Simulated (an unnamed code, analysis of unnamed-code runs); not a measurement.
# Charge state 0 of Li_i (8-fold void) in LiCl (Fm-3m), part 2 of 2

How does the lattice of LiCl (Fm-3m) respond to Li_i (8-fold void) at charge 0, and which states lie at the filling edge? The model is a cell of 54 host atoms with 1 Li put in.

unnamed code; plane-wave PAW DFT, PBE; relaxation and single points of a defect supercell.

So far: Set-up; Relaxing the atoms, PBE.

## Step 3: Levels and charges at this geometry

Level of this step: plane-wave PAW DFT, PBE; single point of a neutral defect supercell on the structure relaxed with PBE; PAW set soft_1 (unnamed code).

The relaxed structure is kept and the sampling changed to a 2×2×2 shifted mesh. This run also reports how far each state near the gap is spread, and the spin density at the nuclei.

The sampling is now a 2×2×2 shifted mesh.

Input file q0_M1.point/input.yaml:

```yaml
crystal:
  checkpoint: "../q0_M1.relax_smeared.run"
  host: checkpoint
basis:
  ecutwfc: 420
  xc_grid: 2
hamiltonian:
  xc: pbe
  pseudopotentials: { kind: paw, paw: { folder: soft_1 } }
kpoints:
  mp_grid: { grid: [2, 2, 2], shift: [0.5, 0.5, 0.5] }
magnetization:
  spin_polarized: true
  initial_magnetization: 1
  spin_locking: { lock_magnetization: hard }
scf:
  occupations: { method: fermi_dirac, width: 0.01 }
  max_iter: 80
output:
  forces: true
  eigenvalues: true
  charged_corrections:
    epsilon: 3.15
    static_epsilon: 9.35
    defect_position: [0.25, 0.916667, 0.25]
  eigenstates: { localisation: true }
  populations: true
  efg: {}
  band_densities: [{ bands: [v1, v1] }, { bands: [c1, c1] }]
  write_density: true
  write_potential: true
  volumetric_format: npy
checkpoint:
  read: "../q0_M1.relax_smeared.run"
  write: "../q0_M1.point.run"
  compress: false
  write_wavefunctions: false
  write_every: 100000
```

Run with:

```sh
$ dft run input.yaml --threads 4 --pin off --max-ram 7536MiB --backend cpu --events-out ev --progress --plain --runs-dir out
```

Numbers of over 12 decimals in the logs are rounded to 6 here.

Log:

```text
[...]
crystal.checkpoint: the structure is that of <dir>, a `relax` run, at its step 5: its result, under pbe at a charge of 0 e; 55 atoms read, 0 with a starting moment; crystal.structure_sha256 for this input is
[...]
Crystal: 55 atoms, lattice volume = 921.567 Å³
Basis set: ecut = 420 eV, 18053 PW (Γ), exchange–correlation on 150×150×150 points (8 copies of the dense FFT grid, shifted against one another)
Bands: 192, of which v1, the nominal top of the filled ones, is band 137 counted from 1 (136 counted from 0)
Symmetry: 1 space group operations
[...]
k-points: 4 of 8 (time reversal used)
[...]
Starting moments: Σ|m| = 1 μB on 55 of 55 sites; this step starts from the density that it was given
[...]
SCF iter   1: F=—  HF=-34973.061121 eV  |F-HF|=—  |Δ(HF+E_count)|=         —  Δρ=7.99e-4 (↑7.99e-4 ↓6.48e-4)  dr2=3.45e-2  dr2_m=3.84e-4  M=1.000 μB ∫|m|=1.012 μB  β_m=0.30  ethr=8.73e-6  ⟨swp⟩=9.6  Hψ=15184  notcnv=0  defer=138
eigensolver tolerance schedule calibrated: the retry pair's looser diagonalisation under-reported the residual by θ = 0.31 (0.12/decade); [...]
[...]
SCF iter   2: F=—  HF=-34973.055396 eV  |F-HF|=—  |Δ(HF+E_count)|=   5.72e-3  Δρ=4.92e-4 (↑4.92e-4 ↓3.84e-4)  dr2=1.38e-2  dr2_m=1.98e-4  M=1.000 μB ∫|m|=1.013 μB  β_m=0.54  ethr=8.57e-6  ⟨swp⟩=2.9  Hψ=2051  notcnv=0  defer=321
[...]
SCF iter   7: F=-34973.052672 eV  HF=-34973.052672 eV  |F-HF|=2.33e-10  |Δ(HF+E_count)|=   4.36e-8  Δρ=3.88e-7 (↑3.57e-7 ↓3.88e-7)  dr2=7.20e-9  dr2_m=6.61e-11  M=1.000 μB ∫|m|=1.014 μB  ethr=2.31e-11  ⟨swp⟩=8.5  Hψ=7638  notcnv=0
SCF 1 converged in 7 iterations: F = -34973.052672 eV  dr2 = 7.20e-9
[...]
SCF converged after 7 iterations
Stability checked in part: among states of this total moment the steps that led to this state did not find it unstable. No probe was made; neither looks for a lower state of another moment (fixed_total_moment; see scf.lower_state_search)
Magnetization: 1.0000 μB (137.0000 up, 136.0000 down)
Absolute magnetization: 1.0140 μB (∫|ρ↑−ρ↓|, with the PAW one-centre terms)
[...]
Per-site moments (μB) at R_I (Å): [(0.00756903, 1.054735), (0.00870137, 0.931001), (0.012117, 0.977347), [... 52 left out ...]
Free energy (F): -34973.052672 eV
[...]
Internal energy: -34973.047897 eV  (E = F + TS)
E sigma→0 (E₀):  -34973.050284 eV
Entropy (-TS):   -0.004775 eV (-0.087 meV/atom)
Fermi energy:    8.299097 (↑ 8.494613, ↓ 4.864657) eV
[...]
--- Forces (eV/Å), atoms counted from 1 ---
  atom   1  Li    -0.00430409     0.02472691    -0.00399392
  atom   2  Cl     0.05189714    -0.04846994     0.05074002
  atom   3  Li    -0.02907908     0.02052515     0.02262776
  [... 5 atoms left out ...]
  atom   9  Li    -0.02373469     0.00266628     0.00945297
  [... 4 atoms left out ...]
  atom  14  Cl    -0.04334819    -0.04319569    -0.04745190
  [... 1 atom left out ...]
  atom  16  Cl     0.05034007     0.05508867    -0.05358543
  [... 2 atoms left out ...]
  atom  19  Li     0.02308591     0.02128804    -0.02710650
  [... 1 atom left out ...]
  atom  21  Li    -0.02088999    -0.02414516    -0.02228149
  [... 10 atoms left out ...]
  atom  32  Cl    -0.05337446     0.05210417     0.04944956
  atom  33  Li     0.02238716    -0.02829724     0.02282358
  [... 21 atoms left out ...]
  atom  55  Li    -0.00173025    -0.00067270    -0.00088803
  max |Σ_I F_I| component: 7.40e-6 eV/Å
--- PAW observables at the nuclei: V_zz in 10²¹ V/m², potentials from the cell's mean, atoms counted from 1 ---
  [... 2 lines on atoms farther from the defect left out ...]
  atom   2  Cl V_zz =    +1.978455   η = 0.0623   by run symmetry: allowed
            electrostatic potential = -1773.024312 V   contact ρ = 24275.706802 e/Å³   contact ρ_s (e/Å³): all electrons +2.008197, valence +2.026452
  atom   3  Li V_zz =    +0.084383   η = 0.0562   by run symmetry: allowed
[...]
atom   9  Li V_zz =    -0.009292   η = 0.5453   by run symmetry: allowed
[...]
atom  14  Cl V_zz =    +2.015607   η = 0.0190   by run symmetry: allowed
[...]
atom  16  Cl V_zz =    +1.980734   η = 0.0542   by run symmetry: allowed
[...]
atom  19  Li V_zz =    +0.084280   η = 0.0497   by run symmetry: allowed
[...]
atom  21  Li V_zz =    +0.071008   η = 0.0053   by run symmetry: allowed
[...]
atom  32  Cl V_zz =    +1.977842   η = 0.0386   by run symmetry: allowed
[...]
atom  33  Li V_zz =    +0.084098   η = 0.0546   by run symmetry: allowed
[...]
atom  55  Li V_zz =    -0.004807   η = 0.2068   by run symmetry: allowed
[...]
--- Band table (eV; the first three rows and the last of 8) ---
[...]
[... further k-points left out ...]
--- Löwdin populations: 55 sites ---
  site symbol       q [e]    m [muB]
     0     Li      2.3337     0.0169
     1     Cl      7.6094     0.0118
     2     Li      2.3354     0.0285
  [... 5 atoms left out ...]
     8     Li      2.3315     0.0144
  [... 4 atoms left out ...]
    13     Cl      7.6089     0.0120
  [... 1 atom left out ...]
    15     Cl      7.6092     0.0118
  [... 2 atoms left out ...]
    18     Li      2.3355     0.0286
  [... 1 atom left out ...]
    20     Li      2.3349     0.0289
  [... 10 atoms left out ...]
    31     Cl      7.6092     0.0118
    32     Li      2.3353     0.0284
  [... 21 atoms left out ...]
    54     Li      2.4286     0.0962
  spilling = 0.007169 (of n_electrons = 273.000000)
--- Band densities, each state counted as filled ---
  window                                       electrons  max residual (eV)  cut levels
  bands: [v1, v1]                    1.000000 + 1.000000             2.6e-4           0
  bands: [c1, c1]                    1.000000 + 1.000000             2.6e-4           0
```

The job ended after 2.3 min (4 threads of Arm Neoverse V1, shared host; peak memory 3.5 GiB; 9 min of CPU time).

Reading the cycles: dr2 is the Hartree energy of the density residual (eV), the measure of convergence; HF is the Harris–Foulkes estimate of the energy, which meets the free energy F at convergence.

Under PBE at a 2×2×2 shifted mesh the largest force component on this structure is 0.06 eV/Å.

States next to the filling edge at the first k-point, on the run's own zero (eigenstates.tsv). The participation number counts the atoms that a state is spread over, of 55; bands count from 0.

| spin | band | energy (eV) | occupation | participation | largest share on | share |
| --- | --- | --- | --- | --- | --- | --- |
| down | 130 | 1.457 | 1.00 | 22.6 | Cl22 | 0.09 |
| down | 131 | 1.468 | 1.00 | 25.4 | Cl2 | 0.05 |
| down | 132 | 1.498 | 1.00 | 28.8 | Cl8 | 0.06 |
| down | 133 | 1.498 | 1.00 | 28.7 | Cl18 | 0.06 |
| down | 134 | 1.606 | 1.00 | 29.7 | Cl50 | 0.06 |
| down | 135 | 1.607 | 1.00 | 29.7 | Cl18 | 0.06 |
| down | 136 | 8.110 | 0.00 | 51.6 | Li21 | 0.03 |
| down | 137 | 8.449 | 0.00 | 53.2 | Li21 | 0.03 |
| down | 138 | 8.719 | 0.00 | 49.5 | Li3 | 0.03 |
| down | 139 | 8.818 | 0.00 | 49.1 | Li19 | 0.05 |
| down | 140 | 8.820 | 0.00 | 49.3 | Li33 | 0.04 |
| up | 132 | 1.490 | 1.00 | 28.9 | Cl8 | 0.06 |
| up | 133 | 1.491 | 1.00 | 28.8 | Cl18 | 0.06 |
| up | 134 | 1.599 | 1.00 | 29.7 | Cl50 | 0.06 |
| up | 135 | 1.599 | 1.00 | 29.7 | Cl18 | 0.06 |
| up | 136 | 8.020 | 1.00 | 48.3 | Li21 | 0.04 |
| up | 137 | 8.372 | 1.00 | 52.3 | Li21 | 0.04 |
| up | 138 | 8.641 | 0.00 | 49.1 | Li19 | 0.03 |
| up | 139 | 8.730 | 0.00 | 35.9 | Li19 | 0.07 |
| up | 140 | 8.734 | 0.00 | 36.6 | Li55 | 0.07 |
| up | 141 | 8.745 | 0.00 | 42.3 | Li21 | 0.06 |
| up | 142 | 8.894 | 0.00 | 43.9 | Li19 | 0.06 |

Löwdin populations of the atoms near the centre, and their excess over far atoms of the same element, which can also hold differences between inequivalent host sites (the log counts sites from 0):

| atom | distance from the centre (Å) | electrons | excess |
| --- | --- | --- | --- |
| Li55 | 0.01 | 2.429 | 0.100 |
| Cl16 | 2.25 | 7.609 | -0.011 |
| Cl14 | 2.26 | 7.609 | -0.011 |
| Cl2 | 2.26 | 7.609 | -0.010 |
| Cl32 | 2.27 | 7.609 | -0.011 |
| Li3 | 2.68 | 2.335 | 0.007 |
| Li33 | 2.70 | 2.335 | 0.007 |
| Li21 | 2.70 | 2.335 | 0.007 |

The atoms' spheres hold 0.33 of the 1 μB, none over 0.02 μB.

Isotropic hyperfine couplings from the contact spin densities (Fermi contact term with core polarisation, no dipolar part), the largest:

| atom | isotope | distance from the centre (Å) | contact spin density (e/Å³) | A (MHz) |
| --- | --- | --- | --- | --- |
| Cl14 | 35Cl | 2.26 | 2.15 | 139.5 |
| Cl32 | 35Cl | 2.27 | 2.01 | 130.8 |
| Cl2 | 35Cl | 2.26 | 2.01 | 130.5 |
| Cl16 | 35Cl | 2.25 | 2.01 | 130.4 |
| Cl8 | 35Cl | 5.61 | 0.820 | 53.3 |
| Cl50 | 35Cl | 5.61 | 0.819 | 53.2 |
| Cl18 | 35Cl | 5.61 | 0.818 | 53.2 |
| Cl20 | 35Cl | 4.30 | 0.752 | 48.9 |
| Cl4 | 35Cl | 4.30 | 0.752 | 48.8 |
| Cl34 | 35Cl | 4.30 | 0.751 | 48.8 |

Spin density in the ac plane at fractional y = 0.917, through the centre, with atoms of Li within 0.45 Å of it.

Ten even steps from '0' (-0.20 × 1e-3 e/Å³) to '9' (8.07 × 1e-3 e/Å³), each cell a mean:
```
1122233333333322222332111111111
1101122333221111222222100011111
1000011222210000112221000001111
0000000112110011001111000100011
0000110011110011000111001110001
1100000001110000000011000000001
1111000011111000000111000000111
2222211112111111111111111111222
3322322222211111112221111112233
2211223332211001122221100012233
2100012222110000112211000001222
1000100122110000011111000100122
2100210123210011000111001210022
4320010134421001000111000000013
5653100257753100001111100000113
5787522369986321111211111111223
4567642247987432222221111112233
3333432663564322223221100112333
2100111352221000123221000011233
2000101233310010012321000001223
2100220146631022002222000100123
3210000136863100001222100000012
2221000135775310001222110000011
2223221234565432112332111001111
```
Columns run along a (10.9 Å), rows up along c (10.9 Å). Atoms in or near the plane, at fractional coordinates: Li at (0.25, 0.25).

Electrostatic potential energy in the ac plane at fractional y = 0.917, through the centre, with atoms of Li within 0.45 Å of it. With pseudopotentials it is smooth inside the atoms' cores, unlike the true potential.

Ten even steps from '0' (-14 eV) to '9' (8 eV), each cell a mean:
```
8778999999877789999988778999999
9888999999987789999999888999999
9987899999998778999999877899999
9862268999997425899999852379999
9872016899998500489999861027899
7887435888788752478878886336887
5678888887667888888865788888887
6568999998656789999875578999998
8778999999877889999987778999999
9888999999988889999999888999999
9987899999998778999999877899999
9862268999997424799999852379999
9973016899888500489999861037889
8987436898878753478878886347888
7888877898877788888865788888877
7888877788887789999875578999988
8888862137888889999987778999999
9998861002789999999999888999999
9987775100588788999999877899999
9963367644677424899999852379999
9972016888888500489999861027999
8887436898889853478888886336888
6678888898888988888866788888887
6568999998877899999875578999987
```
Columns run along a (10.9 Å; values clipped at the 3rd and 97th percentile), rows up along c (10.9 Å). Atoms in or near the plane, at fractional coordinates: Li at (0.25, 0.25).

Valence density in the ac plane at fractional y = 0.917, through the centre, with atoms of Li within 0.45 Å of it. It is the smooth field of the valence electrons, not physical close to the nuclei.

Values in e/Å³, 13 rows by 16 columns, each cell a mean:
```
0.1 0.1 0.1 0.0 0.0 0.1 0.1 0.1 0.0 0.0 0.0 0.1 0.1 0.0 0.0 0.0
0.2 0.5 0.4 0.1 0.0 0.1 0.4 0.5 0.2 0.0 0.1 0.3 0.5 0.3 0.1 0.0
0.1 0.6 1.0 0.5 0.1 0.1 0.3 1.0 0.7 0.2 0.1 0.2 0.8 0.9 0.3 0.1
0.1 0.1 0.4 0.3 0.1 0.1 0.1 0.3 0.4 0.2 0.1 0.1 0.2 0.4 0.3 0.1
0.1 0.1 0.1 0.1 0.0 0.1 0.1 0.1 0.1 0.1 0.0 0.1 0.1 0.1 0.1 0.0
0.1 0.3 0.2 0.1 0.0 0.1 0.3 0.3 0.1 0.0 0.1 0.2 0.3 0.2 0.0 0.0
0.1 0.7 0.9 0.4 0.1 0.1 0.4 1.0 0.6 0.1 0.1 0.3 0.9 0.8 0.2 0.0
0.1 0.2 0.6 0.5 0.1 0.0 0.1 0.5 0.6 0.2 0.1 0.1 0.4 0.6 0.3 0.1
0.0 0.1 0.1 0.2 0.1 0.0 0.0 0.1 0.1 0.1 0.1 0.1 0.1 0.1 0.1 0.1
0.1 0.2 0.1 2.1 3.5 0.1 0.2 0.1 0.1 0.0 0.1 0.1 0.2 0.1 0.0 0.0
0.2 0.6 0.7 0.3 0.8 0.2 0.4 0.8 0.4 0.1 0.1 0.3 0.8 0.6 0.1 0.0
0.1 0.4 0.9 0.5 0.1 0.1 0.2 0.8 0.7 0.2 0.1 0.1 0.6 0.9 0.3 0.1
0.1 0.1 0.2 0.2 0.1 0.0 0.1 0.1 0.2 0.1 0.1 0.1 0.1 0.2 0.2 0.1
```
Columns run along a (10.9 Å), rows up along c (10.9 Å). Atoms in or near the plane, at fractional coordinates: Li at (0.25, 0.25).

From the caveats of place-levels on the PBE run of this state at a 2×2×2 shifted mesh, each cut to its opening words:

- charge 0 (1 μB): a band-filling correction moves a carrier to the host's band edge, which changes its energy by -0.220 eV
- charge 0 (1 μB): its displacements don't fall off away from the defect: farther atoms stand 0.022 Å off the host's places
- charge 0 (1 μB): its moments are held at its close (magnetization.spin_locking), by a field of 0.192 eV a Bohr magneton, and its energy and levels are of the state that this [...]

## Step 4: What came out

| Property | Result |
| --- | --- |
| charge | 0 |
| total moment | 1.00 μB, locked in the input |
| energy gained in the first finished relaxation of this state as set up | 1.24 eV, from the start as set up |
| largest displacement from the places given at the start | 0.47 Å |
| neighbours of Li55 | Cl 2.26, Cl 2.26, Cl 2.26, Cl 2.26, Li 2.69, Li 2.69, Li 2.70, Li 2.70 Å |
| states at the filling edge | filled in part |

What this shows: At charge 0 the cell relaxes by 1.24 eV from its start (a figure that depends in part on that start) in its first finished relaxation; after the last one (PBE) atoms stand up to 0.47 Å from the places given at the start. place-levels (PBE) holds charge 0 at 1 μB, and puts (+1/0) at 6.27 eV (with band filling) above the valence top, with a gap of 6.26 eV. The energy fell by 1.241 eV from the randomly displaced start; against the sites as typed, Li21 ends farthest off, by 0.47 Å, once the mean shift is taken out. Under PBE at a 2×2×2 shifted mesh, some levels at the filling edge are filled in part, under a smearing of 0.01 eV. Under PBE at a 2×2×2 shifted mesh, the place-levels run that reads this state adds a band-filling term of -0.22 eV, which it does where it finds carriers beyond a band edge of the host. Under PBE the spin or a carrier reads as spread out; as far as it is, those hyperfine couplings shrink as the cell grows and aren't those of a centre alone. Limits: PBE makes the gap too small and tends to spread out bound carriers.

[Logs are printed without paths, hosts, clocks, repeated set-up lines and the standing remarks that a program may print on its own settings, such as how far it seeks lower states.]

[Hosts, paths, dates, database ids (printed as entryN), source tags and the programs' standing remarks are cut or masked in the printed files.]

[A defect's name tells the site on which it was built; relaxed atoms can leave that site.]

[For some hosts the program warned that the k-mesh of the response run may be too coarse for force constants and the static dielectric constant; such warnings are not shown here.]
